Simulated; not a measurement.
## Ga_i (6-fold void) in GaN (P6_3mc), charge +1

Wanted: the geometry of Ga_i (6-fold void) at charge +1 in GaN (P6_3mc), and the states that it brings. We take a cell of 72 host atoms with 1 Ga put in.

Main program and level: unnamed code; plane-wave PAW DFT, r2SCAN and HSE06; relaxation and single points of a defect supercell at fixed charge in a uniform background.

## Step 1: Starting point

The cell holds 73 atoms: 37 Ga and 36 N. Cell: a = 9.549 Å, b = 9.549 Å, c = 10.367 Å, α = 90.0°, β = 90.0°, γ = 120.0°. It derives from GaN (space group P6_3mc). Nearest the centre at fractional (0.667, 0.667, 0.094): Ga73 at 0.00 Å, N60 at 2.08 Å, Ga62 at 2.08 Å, N68 at 2.08 Å, Ga70 at 2.08 Å, N36 at 2.08 Å, Ga38 at 2.08 Å, Ga41 at 2.45 Å. The cell carries charge +1.

Coordinates:

```xyz
73
Lattice="9.5493 0.0000 0.0000 -4.7746 8.2699 0.0000 0.0000 0.0000 10.3672" Properties=species:S:1:pos:R:3 pbc="T T T"
Ga    1.5915    0.9189    2.5871
Ga    0.0000    1.8377    5.1789
N     1.5915    0.9189    4.5403
N     0.0000    1.8377    1.9485
Ga    1.5915    0.9189    7.7707
Ga    0.0000    1.8377   10.3625
N     1.5915    0.9189    9.7239
N     0.0000    1.8377    7.1321
Ga    0.0000    3.6755    2.5871
Ga   -1.5916    4.5944    5.1789
N     0.0000    3.6755    4.5403
N    -1.5916    4.5944    1.9485
Ga    0.0000    3.6755    7.7707
Ga   -1.5916    4.5944   10.3625
N     0.0000    3.6755    9.7239
N    -1.5916    4.5944    7.1321
Ga   -1.5916    6.4322    2.5871
Ga   -3.1831    7.3510    5.1789
N    -1.5916    6.4322    4.5403
N    -3.1831    7.3510    1.9485
Ga   -1.5916    6.4322    7.7707
Ga   -3.1831    7.3510   10.3625
N    -1.5916    6.4322    9.7239
N    -3.1831    7.3510    7.1321
Ga    4.7747    0.9189    2.5871
Ga    3.1831    1.8377    5.1789
N     4.7747    0.9189    4.5403
N     3.1831    1.8377    1.9485
Ga    4.7747    0.9189    7.7707
Ga    3.1831    1.8377   10.3625
N     4.7747    0.9189    9.7239
N     3.1831    1.8377    7.1321
Ga    3.1832    3.6755    2.5871
Ga    1.5915    4.5944    5.1789
N     3.1832    3.6755    4.5403
N     1.5915    4.5944    1.9485
Ga    3.1832    3.6755    7.7707
Ga    1.5915    4.5944   10.3625
N     3.1832    3.6755    9.7239
N     1.5915    4.5944    7.1321
Ga    1.5916    6.4322    2.5871
Ga    0.0000    7.3510    5.1789
N     1.5916    6.4322    4.5403
N     0.0000    7.3510    1.9485
Ga    1.5916    6.4322    7.7707
Ga    0.0000    7.3510   10.3625
N     1.5916    6.4322    9.7239
N     0.0000    7.3510    7.1321
Ga    7.9577    0.9189    2.5871
Ga    6.3662    1.8377    5.1789
N     7.9577    0.9189    4.5403
N     6.3662    1.8377    1.9485
Ga    7.9577    0.9189    7.7707
Ga    6.3662    1.8377   10.3625
N     7.9577    0.9189    9.7239
N     6.3662    1.8377    7.1321
Ga    6.3662    3.6755    2.5871
Ga    4.7746    4.5944    5.1789
N     6.3662    3.6755    4.5403
N     4.7746    4.5944    1.9485
Ga    6.3662    3.6755    7.7707
Ga    4.7746    4.5944   10.3625
N     6.3662    3.6755    9.7239
N     4.7746    4.5944    7.1321
Ga    4.7746    6.4322    2.5871
Ga    3.1831    7.3510    5.1789
N     4.7746    6.4322    4.5403
N     3.1831    7.3510    1.9485
Ga    4.7746    6.4322    7.7707
Ga    3.1831    7.3510   10.3625
N     4.7746    6.4322    9.7239
N     3.1831    7.3510    7.1321
Ga    3.1831    5.5133    0.9719
```

The host's dielectric constants go in as inputs: (5.84, 5.84, 6.02) for the electrons alone, (10.10, 10.10, 11.18) with the ions, computed on the host (DFPT, PBEsol).

The cell's shortest repeat is 9.5 Å.

## Step 2: Relaxation, r2SCAN

Each atom starts 0.05 Å or so off its site in a random direction: a symmetric start keeps its symmetry, and would miss off-centre moves and Jahn–Teller distortions. Forces are taken at one point at (¼, ¼, ¼). The cell holds 1 electron fewer than the neutral one, with a uniform background that keeps it neutral on the whole.

qp1.relax/input.yaml reads:

```yaml
crystal:
  lattice:
    - [3.18308641, 0.0, 0.0]
    - [-1.5915432, 2.75663369, 0.0]
    - [0.0, 0.0, 5.18358056]
  atoms:
    - { symbol: Ga, position: [0.666667, 0.333333, 0.499108] }
    - { symbol: Ga, position: [0.333333, 0.666667, 0.999108] }
    - { symbol: "N", position: [0.666667, 0.333333, 0.875892] }
    - { symbol: "N", position: [0.333333, 0.666667, 0.375892] }
  supercell: [3, 3, 2]
  defects:
    - { interstitial: { symbol: Ga, position: [0.666667, 0.666667, 0.09375] } }
total_charge: 1
basis:
  ecutwfc: 500
  xc_grid: 2
hamiltonian:
  xc: r2scan
kpoints:
  mp_grid: { grid: [1, 1, 1], shift: [0.25, 0.25, 0.25] }
scf:
  occupations: { method: fixed }
  max_iter: 60
output:
  forces: true
  charged_corrections:
    epsilon: [5.84, 5.84, 6.02]
    static_epsilon: [10.1, 10.1, 11.18]
    defect_position: [0.666667, 0.666667, 0.09375]
relax:
  f_tol: 0.02
  max_steps: 60
  random_displacement: { amplitude: 0.05, seed: 8972 }
checkpoint:
  write: "../qp1.relax.run"
  compress: false
  write_wavefunctions: true
  write_every: 100000
```

The run is started by

```bash
dft run input.yaml --threads 32 --pin off --max-ram 84787MiB --backend cuda --events-out ev --progress --plain --runs-dir out --max-vram 78GiB
```

Numbers of over 12 decimals in the logs are rounded to 6 here.

Output:

```text
[... repeated set-up lines and file paths are left out, and long positions are rounded to six places ...]
Engine: dft, aarch64-unknown-linux-gnu
Pseudopotentials: kind: paw
Pseudopotential: Ga, paw, valence charge 13, recommended cutoff 500 eV (meta_gga), Ga.paw
Pseudopotential: N, paw, valence charge 5, recommended cutoff 500 eV (meta_gga), N.paw
Functional definition: r2SCAN
  parameter k0 = 0.174
  parameter k1 = 0.065
  parameter a1 = 4.9479
  exchange = r2scan_x(k0 = k0, k1 = k1, a1 = a1)
  correlation = r2scan_c
[...]
Crystal: 73 atoms, lattice volume = 818.710 Å³
Basis set: ecut = 500 eV, 20899 PW (Γ), exchange–correlation on 144×144×160 points (8 copies of the dense FFT grid, shifted against one another)
Bands: 403, of which v1, the nominal top of the filled ones, is band 330 counted from 1 (329 counted from 0)
Symmetry: 1 space group operations
k-points: 1
Non-local potential: Ga, projectors of the file, l = 0: 2, l = 1: 2, l = 2: 3, l = 3: 1
Non-local potential: N, projectors of the file, l = 0: 2, l = 1: 2, l = 2: 1
PAW form: soft (Blöchl's): semilocal exchange-correlation on the pseudo side does not see the compensation charge
PAW frozen core: Ga, regenerated for the run's functional (the file was generated under x = pbe(κ = 0.804, μ = 0.219515), c = pbe(β = 0.066725))
PAW frozen core: N, regenerated for the run's functional (the file was generated under x = pbe(κ = 0.804, μ = 0.219515), c = pbe(β = 0.066725))
PAW one-centre angular grid: Ga, 590 points (default); XC on 160 Gauss nodes
PAW one-centre angular grid: N, 302 points (default); XC on 160 Gauss nodes
Initial density: superposition of atomic densities (neutral atoms scaled as one to the charged cell's electrons: chi_scale 0, normalization atom), corrected by the library's trained network
Initial wavefunctions: pseudopotential atomic-orbital guess
[...]
Functional: x = r2scan, c = r2scan; τ floored in thin density (d = 2e-4 eV/Å³)
SCF iter   1: F=—  HF=-154140.711016 eV  |Δ(HF+E_count)|=         —  Δρ=1.95e-2  dr2=1.86e0  dr2_τ=3.35e0  Hψ=1390
preconditioner: auto → Resta (q_TF=auto, 2.632 Å⁻¹)  ε∞=4.5  [insulator: Δε(μ)=1.901 eV  Ē_g=17.838 eV  n_scr=242 (ndim 8)  ℏωp=33.3 eV  f_vac=0.007  ε∞_Penn≈4.5]
SCF iter   2: F=—  HF=-154141.468287 eV  |Δ(HF+E_count)|=   7.57e-1  Δρ=7.85e-3  dr2=3.34e-1  dr2_τ=1.59e-2  Hψ=775
[...]
SCF iter   8: F=-154141.379411 eV  HF=-154141.379411 eV  |Δ(HF+E_count)|=   7.24e-7  Δρ=1.32e-5  dr2=1.23e-6  dr2_τ=7.11e-8  Hψ=1396
SCF 1 converged in 8 iterations: F = -154141.379411 eV  dr2 = 1.23e-6
  greatest PAW one-centre occupation: 0.996 electrons in one spin orbital (limit 2), on the Ga atom at site 72 (counted from 0), in its partial waves of l = 2
relax step   1: F+E_penalty+E_count = -154141.37941108 eV  Δ(F+E_penalty+E_count) = +0.000e0 eV  max|allowed force component| = 3.563e0 eV/Å  Δτ_max = 0.0000 Å  (8 SCF iters, dr2 threshold 1.00e-5 eV, accepted)
[... the SCF cycles and remarks between the steps are left out from here to the last step ...]
relax step   2: F+E_penalty+E_count = -154144.43390403 eV  Δ(F+E_penalty+E_count) = -3.054e0 eV  max|allowed force component| = 1.768e0 eV/Å  Δτ_max = 0.1042 Å  (7 SCF iters, dr2 threshold 1.00e-4 eV, accepted)
relax step   3: F+E_penalty+E_count = -154145.70226601 eV  Δ(F+E_penalty+E_count) = -1.268e0 eV  max|allowed force component| = 6.842e-1 eV/Å  Δτ_max = 0.2000 Å  (7 SCF iters, dr2 threshold 1.00e-4 eV, accepted)
relax step   4: F+E_penalty+E_count = -154145.70543737 eV  Δ(F+E_penalty+E_count) = -3.171e-3 eV  max|allowed force component| = 8.376e-1 eV/Å  Δτ_max = 0.2000 Å  (6 SCF iters, dr2 threshold 7.01e-5 eV, accepted)
relax step   5: F+E_penalty+E_count = -154145.77558680 eV  Δ(F+E_penalty+E_count) = -7.015e-2 eV  max|allowed force component| = 1.605e-1 eV/Å  Δτ_max = 0.0869 Å  (6 SCF iters, dr2 threshold 1.00e-4 eV, accepted)
relax step   6: F+E_penalty+E_count = -154145.83202300 eV  Δ(F+E_penalty+E_count) = -5.644e-2 eV  max|allowed force component| = 6.248e-1 eV/Å  Δτ_max = 0.1579 Å  (7 SCF iters, dr2 threshold 1.61e-6 eV, accepted)
relax step   7: F+E_penalty+E_count = -154145.88349462 eV  Δ(F+E_penalty+E_count) = -5.147e-2 eV  max|allowed force component| = 8.570e-1 eV/Å  Δτ_max = 0.1957 Å  (7 SCF iters, dr2 threshold 2.44e-5 eV, accepted)
relax step   8: F+E_penalty+E_count = -154145.97278029 eV  Δ(F+E_penalty+E_count) = -8.929e-2 eV  max|allowed force component| = 4.685e-1 eV/Å  Δτ_max = 0.2000 Å  (6 SCF iters, dr2 threshold 1.00e-4 eV, accepted)
relax step   9: F+E_penalty+E_count = -154146.00796307 eV  Δ(F+E_penalty+E_count) = -3.518e-2 eV  max|allowed force component| = 2.540e-1 eV/Å  Δτ_max = 0.0900 Å  (5 SCF iters, dr2 threshold 6.56e-5 eV, accepted)
relax step  10: F+E_penalty+E_count = -154146.01896984 eV  Δ(F+E_penalty+E_count) = -1.101e-2 eV  max|allowed force component| = 7.872e-2 eV/Å  Δτ_max = 0.0197 Å  (5 SCF iters, dr2 threshold 1.90e-5 eV, accepted)
relax step  11: F+E_penalty+E_count = -154146.01987076 eV  Δ(F+E_penalty+E_count) = -9.009e-4 eV  max|allowed force component| = 1.438e-2 eV/Å  Δτ_max = 0.0085 Å  (5 SCF iters, dr2 threshold 5.95e-7 eV, accepted)
[...]
iter 1 solved again at ethr=6.21e-11 eV; its pass at ethr=3.10e-3 eV (dr2=4.10e-7 eV) is discarded
[...]
SCF iter   3: F=-154146.019871 eV  HF=-154146.019871 eV  |Δ(HF+E_count)|=   5.23e-8  Δρ=2.28e-6  dr2=4.20e-8  dr2_τ=1.10e-9  Hψ=1361
SCF 12 converged in 3 iterations: F = -154146.019871 eV  dr2 = 4.20e-8
relax step  12: F+E_penalty+E_count = -154146.01987093 eV  Δ(F+E_penalty+E_count) = -1.719e-7 eV  max|allowed force component| = 1.426e-2 eV/Å  Δτ_max = 0.0000 Å  (3 SCF iters, accepted)
[...]
NSCF: frozen V_eff on 1 k-points
the band table was solved once a step of the walk had ended and its energy, with any forces and stress, was formed, with the checks that follow a solve (1932 applications of the Hamiltonian). They found nothing against the state; [...]
[...]
iter 1 solved again at ethr=6.41e-12 eV; its pass at ethr=3.10e-3 eV (dr2=4.23e-8 eV) is discarded
SCF iter   1: F=—  HF=-154146.019871 eV  |Δ(HF+E_count)|=         —  Δρ=2.28e-6  dr2=4.20e-8  dr2_τ=1.10e-9  Hψ=1450
[...]
SCF iter   2: F=-154146.019871 eV  HF=-154146.019871 eV  |Δ(HF+E_count)|=   1.11e-8  Δρ=1.48e-6  dr2=1.83e-8  dr2_τ=3.74e-10  Hψ=1067
SCF 13 converged in 2 iterations: F = -154146.019871 eV  dr2 = 1.83e-8
[...]
NSCF: frozen V_eff on 1 k-points
the band table was solved once a step of the walk had ended and its energy, with any forces and stress, was formed, with the checks that follow a solve (1474 applications of the Hamiltonian). They found nothing against the state; [...]
SCF converged after 2 iterations
Free energy (F): -154146.019871 eV
Harris-Foulkes:  -154146.019871 eV  (|F-HF|=8.56e-9)
Internal energy: -154146.019871 eV  (E = F + TS)
E sigma→0 (E₀):  -154146.019871 eV
Fermi energy:    11.308330 eV
--- Per-component energies (eV) ---
  E_band       = -399.382598
  E_kinetic    = 9021.898203
  E_local      = -71775.781663  (includes V_loc(G=0)·N_el)
  E_nonlocal   = 17576.953399
  E_hartree    = 33209.400079
  E_xc         = -4448.150912
  E_vxc        = -5232.569978  (∫ρ·V_xc dr)
  E_paw        = -78938.901243  (= ΣΔE_a)
  E_vpaw       = -16693.991413  (= ΣTr[D̂ρ^β])
  E_aug_tail   = -0.000893  (compensation charges beyond the density's cutoff)
  E_vtau       = 285.309181  (kinetic-family band-sum trace: ∫τ·v_τ [+ j·A + Jᵃ·Aᵃ] dr)
  E_ewald      = -58766.208931
  E_core_change = -25.227910  (= ΣΔE_core)
  E_smearing   = -0.000000  (= −TS)
  E_closure    = 0.000000  (closes the sum)
  E_deformation_potential = 18.445377  (in the stress; not in F)
  Σ components = -154146.019871   (vs F -154146.019871, Δ=0.00e0)
--- Forces (eV/Å), atoms counted from 1 ---
  atom   1  Ga    -0.00048799     0.00711193    -0.00266724
  atom   2  Ga    -0.00000206    -0.00152005     0.00330764
  [... 4 atoms left out ...]
  [... 67 more lines of this table ...]
  max |Σ_I F_I| component: 3.90e-3 eV/Å
--- Charged-cell corrections in eV (Makov–Payne, q = +1.000 e, ε = [10.100, 10.100, 11.180]) ---
  F (periodic)     = -154146.019871  (uncorrected; the corrections below are reported, never added to it)
  E_corr1          = +0.209944  (monopole, q²α_M/2ε̄L, of the cell on which ε is isotropic)
  F Makov-Payne    = -154145.809927  (F + E_corr1; no measured alignment; for a localised charge, not one spread in a band: unchecked)
  no potential alignment in this run, which stands beside a crystal: run the host's input off dft write-host-input, and read the two finished runs by dft place-levels (neither reads a slab, a wire or a sheet, whose cell leaves a vacuum)
--- Band table (eV) ---
  k-point 0: bands = ["-7.0092", "-6.7971", "-6.7295", "-6.6433", "-6.4993", "-6.4788", "-6.3890", "-6.3640", "-6.3220", "-6.2832", [... rest cut ...]
--- Relaxed structure (12 steps of the walk, 12 accepted, 0 SCFs on fresh bases) ---
  F+E_penalty+E_count = -154146.01987093 eV   max|allowed force component| = 1.426e-2 eV/Å
  atoms:
    - { symbol: Ga, position: [0.222643, 0.112773, 0.248684] }
    - { symbol: Ga, position: [0.111733, 0.223411, 0.500095] }
    [... 4 atoms left out ...]
  [... 67 more lines of this table ...]
```

Elapsed: 12 s, on 1 × NVIDIA GB200 with 32 threads of Arm Neoverse V2, shared host; peak memory 1.8 GiB.

Relaxation path:

```tsv
step	energy less that of the first step (eV)	largest force component (eV/Å)
1	0.0000	3.5632
2	-3.0545	1.7678
3	-4.3229	0.6842
4	-4.3260	0.8376
5	-4.3962	0.1605
6	-4.4526	0.6248
7	-4.5041	0.8570
8	-4.5934	0.4685
9	-4.6286	0.2540
10	-4.6396	0.0787
11	-4.6405	0.0144
12	-4.6405	0.0143
```

The atoms that moved most (Å, from the sites as typed, ahead of the random displacement, the mean shift of all atoms taken out):

```tsv
atom	dx	dy	dz	length
N68	0.004	-0.047	0.688	0.689
Ga73	0.002	0.445	0.328	0.553
Ga70	-0.007	-0.092	-0.536	0.544
Ga65	0.207	0.056	0.274	0.348
Ga41	-0.200	0.052	0.274	0.343
N47	-0.150	-0.043	-0.225	0.274
N71	0.141	-0.038	-0.223	0.266
N43	-0.084	-0.023	0.189	0.208
```

The largest force component ends at 0.0143 eV/Å, within the tolerance of 0.02 eV/Å. The energy fell by 4.64 eV, counted from the randomly displaced start.

Neighbours of Ga73 at the end:

```tsv
atom	distance (Å)
N68	1.897
N60	2.131
N36	2.139
Ga70	2.254
Ga41	2.435
Ga65	2.439
Ga62	2.572
Ga38	2.573
```

## Step 3: Single point

The relaxed structure is kept and the sampling changed to a 2×2×2 shifted mesh. This run also reports how far each state near the gap is spread.

The sampling is now a 2×2×2 shifted mesh.

qp1.semi/input.yaml reads:

```yaml
crystal:
  checkpoint: "../qp1.relax.run"
  host: checkpoint
total_charge: 1
basis:
  ecutwfc: 500
  xc_grid: 2
hamiltonian:
  xc: r2scan
kpoints:
  mp_grid: { grid: [2, 2, 2], shift: [0.5, 0.5, 0.5] }
scf:
  occupations: { method: fixed }
  max_iter: 60
output:
  forces: true
  charged_corrections:
    epsilon: [5.84, 5.84, 6.02]
    static_epsilon: [10.1, 10.1, 11.18]
    defect_position: [0.666667, 0.666667, 0.09375]
  eigenvalues: true
  eigenstates: { localisation: true }
checkpoint:
  read: "../qp1.relax.run"
  write: "../qp1.semi.run"
  compress: false
  write_wavefunctions: false
  write_every: 100000
```

Output:

```text
[...]
crystal.checkpoint: the structure is that of <dir>, a `relax` run, at its step 12: its result, under r2scan at a charge of 1 e; 73 atoms read, 0 with a starting moment; crystal.structure_sha256 for this input is
[...]
device memory: the entry about to start is reckoned to put 14.8 GiB on a device that reports 173.6 GiB free (of which the cap on the GPU budget leaves the run 78.0 GiB)
GPU FFT provider: cuFFT
GPU libraries: cuBLAS 13.8.1, cuFFT 12.4.0, cuSOLVER 12.3.2
GPU matrix products: emulated (plane waves: as basis.precision tells), large ones in fixed point in workspaces of 1.00 GiB
Crystal: 73 atoms, lattice volume = 818.710 Å³
Basis set: ecut = 500 eV, 20899 PW (Γ), exchange–correlation on 144×144×160 points (8 copies of the dense FFT grid, shifted against one another)
Bands: 403, of which v1, the nominal top of the filled ones, is band 330 counted from 1 (329 counted from 0)
Symmetry: 1 space group operations
[...]
k-points: 4 of 8 (time reversal used)
[...]
GPU buffer pool allocated for 414720 grid points (all kernels)
GPU transforms: local potential: pruned to the plane-wave sphere, on 72×72×75; band sums: pruned to the plane-wave sphere, on 72×72×80
[...]
SCF iter   7: F=-154144.470448 eV  HF=-154144.470448 eV  |Δ(HF+E_count)|=   4.01e-8  Δρ=3.44e-6  dr2=8.11e-8  dr2_τ=1.02e-8  Hψ=8647
SCF 1 converged in 7 iterations: F = -154144.470448 eV  dr2 = 8.11e-8
[...]
SCF converged after 7 iterations
Free energy (F): -154144.470448 eV
[...]
Internal energy: -154144.470448 eV  (E = F + TS)
E sigma→0 (E₀):  -154144.470448 eV
Fermi energy:    11.311475 eV
[...]
--- Forces (eV/Å), atoms counted from 1 ---
  atom   1  Ga    -0.00660732     0.00440976     0.00637745
  atom   2  Ga     0.00340349    -0.00042975     0.01251638
  [... 4 atoms left out ...]
  [... 67 more lines of this table ...]
  max |Σ_I F_I| component: 3.96e-3 eV/Å
[...]
F Makov-Payne    = n/a  (the rows are of the electrons' constant alone; dft place-levels tells what screens the charge)
[...]
--- Band table (eV) ---
[...]
```

Elapsed: 3.3 s, on 1 × NVIDIA GB200 with 32 threads; peak memory 1.8 GiB.

Under r2SCAN at a 2×2×2 shifted mesh the largest force component on this structure is 0.10 eV/Å, so it isn't at rest in these settings.

States next to the filling edge at the first k-point, on the run's own zero (eigenstates.tsv). The participation number counts the atoms that a state is spread over, of 73; bands count from 0.

```tsv
spin	band	energy (eV)	occupation	participation	largest share on	share
both	324	9.134	2.00	44.1	N51	0.04
both	325	9.184	2.00	40.3	N24	0.04
both	326	9.234	2.00	38.4	N68	0.07
both	327	9.422	2.00	44.8	N68	0.05
both	328	9.469	2.00	42.0	N48	0.04
both	329	11.303	2.00	9.0	Ga73	0.22
both	330	13.503	0.00	41.6	Ga70	0.06
both	331	13.870	0.00	40.2	Ga73	0.08
both	332	14.159	0.00	40.7	Ga73	0.07
both	333	14.484	0.00	64.0	Ga65	0.03
both	334	14.624	0.00	54.6	Ga73	0.05
```

Under r2SCAN at the first k-point of a 2×2×2 shifted mesh, the highest filled state is spread over 9 of 73 atoms, and the lowest empty one, 2.20 eV above it, is spread over 42 of 73 atoms.

(Part 1 of 2 ends here.)

[Logs are printed without paths, hosts, clocks, repeated set-up lines and the standing remarks that a program may print on its own settings, such as how far it seeks lower states.]

[Hosts, paths, dates, database ids (printed as entryN), source tags and the programs' standing remarks are cut or masked in the printed files.]

[A defect's name tells the site on which it was built; relaxed atoms can leave that site.]

[For some hosts the program warned that the k-mesh of the response run may be too coarse for force constants and the static dielectric constant; such warnings are not shown here.]
